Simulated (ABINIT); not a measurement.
# Zero-point renormalisation of the gap of AlN by perturbation theory

Aim: the zero-point and thermal shift of the gap of AlN in non-adiabatic Allen–Heine–Cardona theory.

Method: DFT LDA, scalar-relativistic, plane waves, PseudoDojo norm-conserving pseudopotentials, in ABINIT 10.8.3.

## (1) Starting point

The structure is cubic, space group Fm-3m (No. 225). Conventional cell: a = 4.069 Å, b = 4.069 Å, c = 4.069 Å, α = 90.00°, β = 90.00°, γ = 90.00°. Al has 6 N at 2.03 Å nearest. N has 6 Al at 2.03 Å nearest. Farther neighbours and most contacts between anions are not listed.

As a file:

```cif
data_structure
_symmetry_space_group_name_H-M 'Fm-3m'
_symmetry_Int_Tables_number 225
_cell_length_a 4.0690
_cell_length_b 4.0690
_cell_length_c 4.0690
_cell_angle_alpha 90.000
_cell_angle_beta 90.000
_cell_angle_gamma 90.000
_cell_volume 67.37
loop_
_atom_site_label
_atom_site_type_symbol
_atom_site_symmetry_multiplicity
_atom_site_Wyckoff_symbol
_atom_site_fract_x
_atom_site_fract_y
_atom_site_fract_z
_atom_site_occupancy
Al1 Al 4 b 0.00000 0.50000 0.00000 1
N1 N 4 a 0.00000 0.00000 0.00000 1
```

## (2) Relaxation

Gaps and masses hang on the geometry, which is therefore relaxed at this level first.

Input file relax.abi:

```
# relaxation
ionmov 2
optcell 2
ecutsm 0.5
dilatmx 1.08
ntime 40
tolmxf 2.0d-06
tolvrs 1.0d-14
prtwf 0
prtden 0
chksymtnons 0

# basis, mesh and filling
ecut 42.0
ngkpt 6 6 6
nshiftk 1
shiftk 0.0 0.0 0.0
istwfk *1
occopt 1
nband 4
nstep 100
diemac 9.0
prtebands 0
prtgsr 0

# cell and atoms
acell 5.437201167 5.437201167 5.437201167
rprim 
    -0.7071067812 0.0 0.7071067812
    0.0 0.7071067812 0.7071067812
    -0.7071067812 0.7071067812 0.0
ntypat 2
znucl 13 7
natom 2
typat 1 2
xred 
    0.5 0.5 0.5
    0.0 0.0 0.0
pp_dirpath "./pseudo"
pseudos "Al.upf, N.upf"
```

Command:

```
$ OMP_NUM_THREADS=1 mpirun -n 5 abinit relax.abi > relax.log
```

Numbers of over 12 decimals in the logs are rounded to 6 here.

The program printed:

```text
- input  file    -> relax.abi
- output file    -> relax.abo
- root for input  files -> relaxi
- root for output files -> relaxo

 Symmetries : space group Fm -3 m (#225); Bravais cF (face-center cubic)
================================================================================
 Values of the parameters that define the memory need of the present run
     intxc =       0    ionmov =       2      iscf =       7    lmnmax =       6
[...]
0.01389    0.11111    0.11111    0.05556
           xangst     -2.0018179876E+00  2.0018179876E+00  2.0018179876E+00
[...]
xcart     -3.7828877505E+00  3.7828877505E+00  3.7828877505E+00
                       0.0000000000E+00  0.0000000000E+00  0.0000000000E+00
             xred      5.0000000000E-01  5.0000000000E-01  5.0000000000E-01
                       0.0000000000E+00  0.0000000000E+00  0.0000000000E+00
            znucl       13.00000    7.00000

================================================================================
[key lines of the parts left out:]
pressure_GPa:  -7.0718E-07
Total energy (etotal) [Ha]= -1.28363834356131E+01
```

Wall time 32 s (5 MPI ranks of Intel Xeon at 2.80GHz (Skylake/Cascade Lake), shared host); peak memory 0.08 GiB; 1.8 min of CPU time.

Step by step:

```tsv
step	energy less that of the first step (eV)	largest force (eV/Å)	volume (Å³)
1	0.0000	0.0000	16.84
2	-0.0299	0.0000	16.22
3	-0.0316	0.0000	16.03
4	-0.0316	0.0000	16.04
5	-0.0316	0.0000	16.04
```

```tsv
conventional cell, symmetrised	before	after	change
a (Å)	4.069	4.004	-1.6 %
b (Å)	4.069	4.004	-1.6 %
c (Å)	4.069	4.004	-1.6 %
volume (Å³/atom)	8.42	8.02	-4.7 %
```

The relaxed structure:

```
Al N
1.0
    -2.00182    0.00000    2.00182
     0.00000    2.00182    2.00182
    -2.00182    2.00182    0.00000
Al N
1 1
Direct
  0.50000 0.50000 0.50000
  0.00000 0.00000 0.00000
```

Numbers from this step:

* free energy: -349.2958 eV
* volume per atom: 8.022 Å³
* pressure: -7.07e-7 GPa

The cell shrank by 4.7 % in volume.

## (3) Ground state

The ground state, with its potential written out for the Sternheimer part of the self-energy.

Input file gs.abi:

```
# ground state
tolvrs 1.0d-16
prtden 1
prtwf 1

# basis, mesh and filling
ecut 42.0
ngkpt 8 8 8
nshiftk 1
shiftk 0.0 0.0 0.0
istwfk *1
occopt 1
nband 4
nstep 100
diemac 9.0
prtebands 0
prtgsr 0

# cell and atoms
acell 5.349811162 5.349811162 5.349811162
rprim 
    -0.7071067812 0.0 0.7071067812
    0.0 0.7071067812 0.7071067812
    -0.7071067812 0.7071067812 0.0
ntypat 2
znucl 13 7
natom 2
typat 1 2
xred 
    0.5 0.5 0.5
    0.0 0.0 0.0
pp_dirpath "./pseudo"
pseudos "Al.upf, N.upf"

prtpot 1
```

Command:

```
$ OMP_NUM_THREADS=1 mpirun -n 5 abinit gs.abi > gs.log
```

The program printed:

```text
- input  file    -> gs.abi
- output file    -> gs.abo
- root for input  files -> gsi
- root for output files -> gso

 Symmetries : space group Fm -3 m (#225); Bravais cF (face-center cubic)
================================================================================
 Values of the parameters that define the memory need of the present run
     intxc =       0    ionmov =       0      iscf =       7    lmnmax =       6
     lnmax =       6     mgfft =      32  mpssoang =       3    mqgrid =    3001
[...]
0.04688    0.09375    0.04688    0.02344    0.01172
           xangst     -2.0018179878E+00  2.0018179878E+00  2.0018179878E+00
[...]
xcart     -3.7828877508E+00  3.7828877508E+00  3.7828877508E+00
                       0.0000000000E+00  0.0000000000E+00  0.0000000000E+00
             xred      5.0000000000E-01  5.0000000000E-01  5.0000000000E-01
                       0.0000000000E+00  0.0000000000E+00  0.0000000000E+00
            znucl       13.00000    7.00000

================================================================================
[key lines of the parts left out:]
pressure_GPa:  -1.1876E-02
```

It took 12 s on 5 MPI ranks; peak memory 0.07 GiB.

Numbers from this step:

| Item | Value |
| --- | --- |
| free energy | -349.3006 eV |
| pressure | -0.01188 GPa |

The run ends at a pressure of -0.01 GPa.

## (4) Phonons and first-order potentials

Phonons and first-order potentials on the 4×4×4 mesh, with the field response for the long-range dipole terms.

Input file dfpt.abi:

```
ndtset 9

# common to the responses
getwfk_filepath "gso_WFK"
nqpt 1
kptopt 3
rfphon 1
rfatpol 1 2
rfdir 1 1 1
tolvrs 1.0d-08
prtpot 1
prtwf 0
prepgkk 0

# d/dk
qpt1 0.0 0.0 0.0
kptopt1 2
rfphon1 0
rfelfd1 2
iscf1 -3
tolvrs1 0.0
tolwfr1 1.0d-18
prtwf1 1
prtpot1 0

# zone centre: displacements and field
qpt2 0.0 0.0 0.0
kptopt2 2
rfelfd2 3
getddk2 1

# the other wavevectors
qpt3 0.25 0.0 0.0
qpt4 0.5 0.0 0.0
qpt5 0.25 0.25 0.0
qpt6 0.5 0.25 0.0
qpt7 -0.25 0.25 0.0
qpt8 0.5 0.5 0.0
qpt9 -0.25 0.5 0.25
getwfq_filepath3 "gso_WFK"
getwfq_filepath4 "gso_WFK"
getwfq_filepath5 "gso_WFK"
getwfq_filepath6 "gso_WFK"
getwfq_filepath7 "gso_WFK"
getwfq_filepath8 "gso_WFK"
getwfq_filepath9 "gso_WFK"

# basis, mesh and filling
ecut 42.0
ngkpt 8 8 8
nshiftk 1
shiftk 0.0 0.0 0.0
istwfk *1
occopt 1
nband 4
nstep 100
diemac 9.0
prtebands 0
prtgsr 0

# cell and atoms
acell 5.349811162 5.349811162 5.349811162
rprim 
    -0.7071067812 0.0 0.7071067812
    0.0 0.7071067812 0.7071067812
    -0.7071067812 0.7071067812 0.0
ntypat 2
znucl 13 7
natom 2
typat 1 2
xred 
    0.5 0.5 0.5
    0.0 0.0 0.0
pp_dirpath "./pseudo"
pseudos "Al.upf, N.upf"
```

Command:

```
$ OMP_NUM_THREADS=1 mpirun -n 5 abinit dfpt.abi > dfpt.log
```

The program printed:

```text
- input  file    -> dfpt.abi
- output file    -> dfpt.abo
- root for input  files -> dfpti
- root for output files -> dfpto

 DATASET    1 : space group Fm -3 m (#225); Bravais cF (face-center cubic)
================================================================================
 Values of the parameters that define the memory need for DATASET  1 (RF).
     intxc =       0      iscf =      -3    lmnmax =       6     lnmax =       6
     mgfft =      32  mpssoang =       3    mqgrid =    3001     natom =       2
[...]
[...]
                       outvars : Printing only first  50 k-points.
           xangst     -2.0018179878E+00  2.0018179878E+00  2.0018179878E+00
[...]
xcart     -3.7828877508E+00  3.7828877508E+00  3.7828877508E+00
                       0.0000000000E+00  0.0000000000E+00  0.0000000000E+00
             xred      5.0000000000E-01  5.0000000000E-01  5.0000000000E-01
                       0.0000000000E+00  0.0000000000E+00  0.0000000000E+00
            znucl       13.00000    7.00000

================================================================================
```

Wall time 14 min (5 MPI ranks); peak memory 0.11 GiB.

ε∞:

```
4.99 0.00 0.00
0.00 4.99 0.00
0.00 0.00 4.99
```

The ε∞ is isotropic, 4.99.

## (5) Bands for the sum, k-mesh 4×4×4

The sum over wavevectors needs wavefunctions at k + q, with a few empty bands.

Input file nscf4_14.abi:

```
# bands on the mesh of the sum
iscf -2
getden_filepath "gso_DEN"
tolwfr 1.0d-16
nbdbuf 4
prtwf 1

# basis, mesh and filling
ecut 42.0
ngkpt 4 4 4
nshiftk 1
shiftk 0.0 0.0 0.0
istwfk *1
occopt 1
nband 18
nstep 100
diemac 9.0
prtebands 0
prtgsr 0

# cell and atoms
acell 5.349811162 5.349811162 5.349811162
rprim 
    -0.7071067812 0.0 0.7071067812
    0.0 0.7071067812 0.7071067812
    -0.7071067812 0.7071067812 0.0
ntypat 2
znucl 13 7
natom 2
typat 1 2
xred 
    0.5 0.5 0.5
    0.0 0.0 0.0
pp_dirpath "./pseudo"
pseudos "Al.upf, N.upf"
```

Command:

```
$ OMP_NUM_THREADS=1 mpirun -n 5 abinit nscf4_14.abi > nscf4_14.log
```

The program printed:

```text
- input  file    -> nscf4_14.abi
- output file    -> nscf4_14.abo
- root for input  files -> nscf4_14i
- root for output files -> nscf4_14o

 Symmetries : space group Fm -3 m (#225); Bravais cF (face-center cubic)
================================================================================
 Values of the parameters that define the memory need of the present run
     intxc =       0    ionmov =       0      iscf =      -2    lmnmax =       6
     lnmax =       6     mgfft =      32  mpssoang =       3    mqgrid =    3001
[...]
typat      1  2
              wtk        0.01563    0.12500    0.06250    0.09375    0.37500    0.18750
                         0.04688    0.09375
           xangst     -2.0018179878E+00  2.0018179878E+00  2.0018179878E+00
[...]
xcart     -3.7828877508E+00  3.7828877508E+00  3.7828877508E+00
                       0.0000000000E+00  0.0000000000E+00  0.0000000000E+00
             xred      5.0000000000E-01  5.0000000000E-01  5.0000000000E-01
                       0.0000000000E+00  0.0000000000E+00  0.0000000000E+00
            znucl       13.00000    7.00000

================================================================================
```

It took 4.8 s on 5 MPI ranks; peak memory 0.07 GiB; 22 s of CPU time.

Numbers from this step:

- gap on the mesh of this run: 4.767 eV

## (6) Self-energy, k-mesh 4×4×4, fine mesh 4×4×4

The Fan–Migdal and Debye–Waller terms at the band edges. High empty bands enter by the Sternheimer equation, and the divergence of polar coupling at the zone centre is integrated analytically.

Input file eph_q4.abi:

```
# electron-phonon self-energy
optdriver 7
eph_task 4
getddb_filepath "merged_DDB"
getdvdb_filepath "merged_DVDB"
getwfk_filepath "nscf4_14o_WFK"
getpot_filepath "gso_POT"
ddb_ngqpt 4 4 4
eph_ngqpt_fine 4 4 4
eph_stern 1
eph_intmeth 1
zcut 0.01 eV
tmesh 0.0 100.0 9
gw_qprange 0
symsigma 1
eph_frohl_ntheta 12
nfreqsp 241
freqspmax 2.4 eV
prtphdos 0
mixprec 1
boxcutmin 1.1
tolwfr 1.0d-14

# basis, mesh and filling
ecut 42.0
ngkpt 4 4 4
nshiftk 1
shiftk 0.0 0.0 0.0
istwfk *1
occopt 1
nband 14
nstep 100
diemac 9.0
prtebands 0
prtgsr 0

# cell and atoms
acell 5.349811162 5.349811162 5.349811162
rprim 
    -0.7071067812 0.0 0.7071067812
    0.0 0.7071067812 0.7071067812
    -0.7071067812 0.7071067812 0.0
ntypat 2
znucl 13 7
natom 2
typat 1 2
xred 
    0.5 0.5 0.5
    0.0 0.0 0.0
pp_dirpath "./pseudo"
pseudos "Al.upf, N.upf"
```

Input file mrgddb.in:

```
merged_DDB
merged
8
dfpto_DS2_DDB
dfpto_DS3_DDB
dfpto_DS4_DDB
dfpto_DS5_DDB
dfpto_DS6_DDB
dfpto_DS7_DDB
dfpto_DS8_DDB
dfpto_DS9_DDB
```

Input file mrgdv.in:

```
merged_DVDB
merged
28
dfpto_DS2_POT1
dfpto_DS2_POT4
dfpto_DS3_POT1
dfpto_DS3_POT2
dfpto_DS3_POT4
dfpto_DS3_POT5
dfpto_DS4_POT1
dfpto_DS4_POT2
dfpto_DS4_POT4
dfpto_DS4_POT5
dfpto_DS5_POT1
dfpto_DS5_POT4
dfpto_DS6_POT1
dfpto_DS6_POT2
dfpto_DS6_POT3
dfpto_DS6_POT4
dfpto_DS6_POT5
dfpto_DS6_POT6
dfpto_DS7_POT1
dfpto_DS7_POT3
dfpto_DS7_POT4
dfpto_DS7_POT6
dfpto_DS8_POT1
dfpto_DS8_POT4
dfpto_DS9_POT1
dfpto_DS9_POT2
dfpto_DS9_POT4
dfpto_DS9_POT5
```

Command:

```
$ OMP_NUM_THREADS=1 mpirun -n 5 abinit eph_q4.abi > eph_q4.log
```

The program printed:

```text
- input  file    -> eph_q4.abi
- output file    -> eph_q4.abo
- root for input  files -> eph_q4i
- root for output files -> eph_q4o

 Symmetries : space group Fm -3 m (#225); Bravais cF (face-center cubic)
================================================================================
 Values of the parameters that define the memory need of the present run
     intxc =       0    ionmov =       0      iscf =       7    lmnmax =       6
     lnmax =       6     mgfft =      18  mpssoang =       3    mqgrid =    3001
[...]
tolwfr      1.00000000E-14
            tmesh      0.00000000E+00  1.00000000E+02  9.00000000E+00
            typat      1  2
           xangst     -2.0018179878E+00  2.0018179878E+00  2.0018179878E+00
[...]
xcart     -3.7828877508E+00  3.7828877508E+00  3.7828877508E+00
                       0.0000000000E+00  0.0000000000E+00  0.0000000000E+00
             xred      5.0000000000E-01  5.0000000000E-01  5.0000000000E-01
                       0.0000000000E+00  0.0000000000E+00  0.0000000000E+00
             zcut      3.67493222E-04 Hartree
            znucl       13.00000    7.00000

================================================================================
```

The job ended after 6.1 s (5 MPI ranks; peak memory 0.08 GiB).

Bands 1 to 4 are filled. Self energy, by row:

```tsv
T (K)	k1	k2	k3	band	E_KS (eV)	E_QP (eV)	E_QP - E_KS (eV)	Re Sigma(E_KS) (eV)	Im Sigma(E_KS) (eV)	Z	Fan-Migdal (eV)	Debye-Waller (eV)
0	0	0	0	2	9.845	10.13	0.284	0.309	-0.001	0.918	-2.377	2.686
0	0	0	0	3	9.845	10.13	0.284	0.309	-0.001	0.918	-2.377	2.686
0	0	0	0	4	9.845	10.13	0.284	0.309	-0.001	0.918	-2.377	2.686
0	0	0	0	5	16.05	15.64	-0.407	-0.458	-0.001	0.888	-0.784	0.326
300	0	0	0	2	9.845	10.13	0.285	0.315	-0.001	0.903	-2.918	3.233
300	0	0	0	3	9.845	10.13	0.285	0.315	-0.001	0.903	-2.918	3.233
300	0	0	0	4	9.845	10.13	0.285	0.315	-0.001	0.903	-2.918	3.233
300	0	0	0	5	16.05	15.63	-0.423	-0.492	-0.002	0.859	-0.895	0.403
600	0	0	0	2	9.845	10.13	0.291	0.338	-0.002	0.86	-4.569	4.907
600	0	0	0	3	9.845	10.13	0.291	0.338	-0.002	0.86	-4.569	4.907
600	0	0	0	4	9.845	10.13	0.291	0.338	-0.002	0.86	-4.569	4.907
600	0	0	0	5	16.05	15.6	-0.452	-0.611	-0.004	0.74	-1.233	0.622
0	0.5	0.5	0	3	6.96	7.176	0.216	0.236	-0.001	0.915	-1.583	1.82
0	0.5	0.5	0	4	6.96	7.176	0.216	0.236	-0.001	0.915	-1.583	1.82
0	0.5	0.5	0	5	14.61	14.31	-0.304	-0.312	0	0.976	-0.432	0.12
300	0.5	0.5	0	3	6.96	7.171	0.211	0.234	-0.001	0.902	-1.96	2.193
300	0.5	0.5	0	4	6.96	7.171	0.211	0.234	-0.001	0.902	-1.96	2.193
300	0.5	0.5	0	5	14.61	14.3	-0.314	-0.323	0	0.971	-0.495	0.171
600	0.5	0.5	0	3	6.96	7.156	0.196	0.227	-0.002	0.863	-3.105	3.332
600	0.5	0.5	0	4	6.96	7.156	0.196	0.227	-0.002	0.863	-3.105	3.332
600	0.5	0.5	0	5	14.61	14.27	-0.342	-0.358	0	0.956	-0.648	0.289
```

Non-adiabatic Allen-Heine-Cardona theory, fixed cell. The shift of the fundamental gap, on the mass shell by temperature:

```tsv
temperature (K)	shift of the fundamental gap, on the mass shell (meV)
0	-621
100	-622
200	-627
300	-638
400	-655
500	-674
600	-696
700	-720
800	-743
```

## (7) The electron–phonon self-energy, k-mesh 8×8×8, fine mesh 8×8×8

A denser mesh for the sum, with the potentials interpolated from the coarse one.

eph_q8.abi, as its differences from eph_q4.abi of step 6:

```diff
@@ -5,6 +5,6 @@
 getdvdb_filepath "merged_DVDB"
-getwfk_filepath "nscf4_14o_WFK"
+getwfk_filepath "nscf8_14o_WFK"
 getpot_filepath "gso_POT"
 ddb_ngqpt 4 4 4
-eph_ngqpt_fine 4 4 4
+eph_ngqpt_fine 8 8 8
 eph_stern 1
@@ -25,3 +25,3 @@
 ecut 42.0
-ngkpt 4 4 4
+ngkpt 8 8 8
 nshiftk 1
```

Command:

```
$ OMP_NUM_THREADS=1 mpirun -n 5 abinit eph_q8.abi > eph_q8.log
```

The program printed:

```text
- input  file    -> eph_q8.abi
- output file    -> eph_q8.abo
- root for input  files -> eph_q8i
- root for output files -> eph_q8o

 Symmetries : space group Fm -3 m (#225); Bravais cF (face-center cubic)
================================================================================
 Values of the parameters that define the memory need of the present run
     intxc =       0    ionmov =       0      iscf =       7    lmnmax =       6
     lnmax =       6     mgfft =      18  mpssoang =       3    mqgrid =    3001
[...]
tolwfr      1.00000000E-14
            tmesh      0.00000000E+00  1.00000000E+02  9.00000000E+00
            typat      1  2
           xangst     -2.0018179878E+00  2.0018179878E+00  2.0018179878E+00
[...]
xcart     -3.7828877508E+00  3.7828877508E+00  3.7828877508E+00
                       0.0000000000E+00  0.0000000000E+00  0.0000000000E+00
             xred      5.0000000000E-01  5.0000000000E-01  5.0000000000E-01
                       0.0000000000E+00  0.0000000000E+00  0.0000000000E+00
             zcut      3.67493222E-04 Hartree
            znucl       13.00000    7.00000

================================================================================
```

It took 10 s on 5 MPI ranks; peak memory 0.1 GiB; 50 s of CPU time.

Bands 1 to 4 are filled; E_QP and Z are left blank where the level sits near a pole and the linearised equation fails. Self energy, by row:

```tsv
T (K)	k1	k2	k3	band	E_KS (eV)	E_QP (eV)	E_QP - E_KS (eV)	Re Sigma(E_KS) (eV)	Im Sigma(E_KS) (eV)	Z	Fan-Migdal (eV)	Debye-Waller (eV)
0	0	0	0	2	9.845	10.03	0.181	0.217	-0.002	0.833	-2.513	2.73
0	0	0	0	3	9.845	10.03	0.181	0.217	-0.002	0.833	-2.513	2.73
0	0	0	0	4	9.845	10.03	0.181	0.217	-0.002	0.833	-2.513	2.73
0	0	0	0	5	16.05	15.76	-0.296	-0.355	-0.002	0.835	-0.687	0.332
300	0	0	0	2	9.845	10.03	0.181	0.227	-0.003	0.796	-3.16	3.388
300	0	0	0	3	9.845	10.03	0.181	0.227	-0.003	0.796	-3.16	3.388
300	0	0	0	4	9.845	10.03	0.181	0.227	-0.003	0.796	-3.16	3.388
300	0	0	0	5	16.05	15.74	-0.31	-0.391	-0.003	0.793	-0.814	0.423
600	0	0	0	2	9.845	10.03	0.18	0.271	-0.005	0.664	-4.938	5.209
600	0	0	0	3	9.845	10.03	0.18	0.271	-0.005	0.664	-4.938	5.209
600	0	0	0	4	9.845	10.03	0.18	0.271	-0.005	0.664	-4.938	5.209
600	0	0	0	5	16.05	15.71	-0.345	-0.511	-0.005	0.674	-1.172	0.661
0	0.5	0.5	0	3	6.96	-	-	-0.084	-0.085	-	-1.933	1.85
0	0.5	0.5	0	4	6.96	-	-	-0.084	-0.085	-	-1.933	1.85
0	0.5	0.5	0	5	14.61	14.41	-0.201	-0.21	0	0.955	-0.333	0.122
300	0.5	0.5	0	3	6.96	-	-	-0.096	-0.09	-	-2.394	2.298
300	0.5	0.5	0	4	6.96	-	-	-0.096	-0.09	-	-2.394	2.298
300	0.5	0.5	0	5	14.61	14.4	-0.213	-0.225	-0.001	0.948	-0.406	0.181
600	0.5	0.5	0	3	6.96	-	-	-0.138	-0.11	-	-3.676	3.537
600	0.5	0.5	0	4	6.96	-	-	-0.138	-0.11	-	-3.676	3.537
600	0.5	0.5	0	5	14.61	14.36	-0.25	-0.27	-0.001	0.926	-0.579	0.309
```

Non-adiabatic Allen-Heine-Cardona theory, fixed cell. Table of shift of the fundamental gap, on the mass shell by temperature:

```tsv
temperature (K)	shift of the fundamental gap, on the mass shell (meV)
0	-427
100	-429
200	-436
300	-452
400	-477
500	-507
600	-541
700	-579
800	-618
```

On the mass shell the zero-point shift moves by +194 meV from the mesh before.

(Continued in part 2 of 3.)

[Launcher and loader lines and one remark on files are left out of these logs.]

[Logs are printed without paths, hosts, clocks, repeated set-up lines and the standing remarks that a program may print on its own settings, such as how far it seeks lower states.]

[Hosts, paths, dates, database ids (printed as entryN), source tags and the programs' standing remarks are cut or masked in the printed files.]
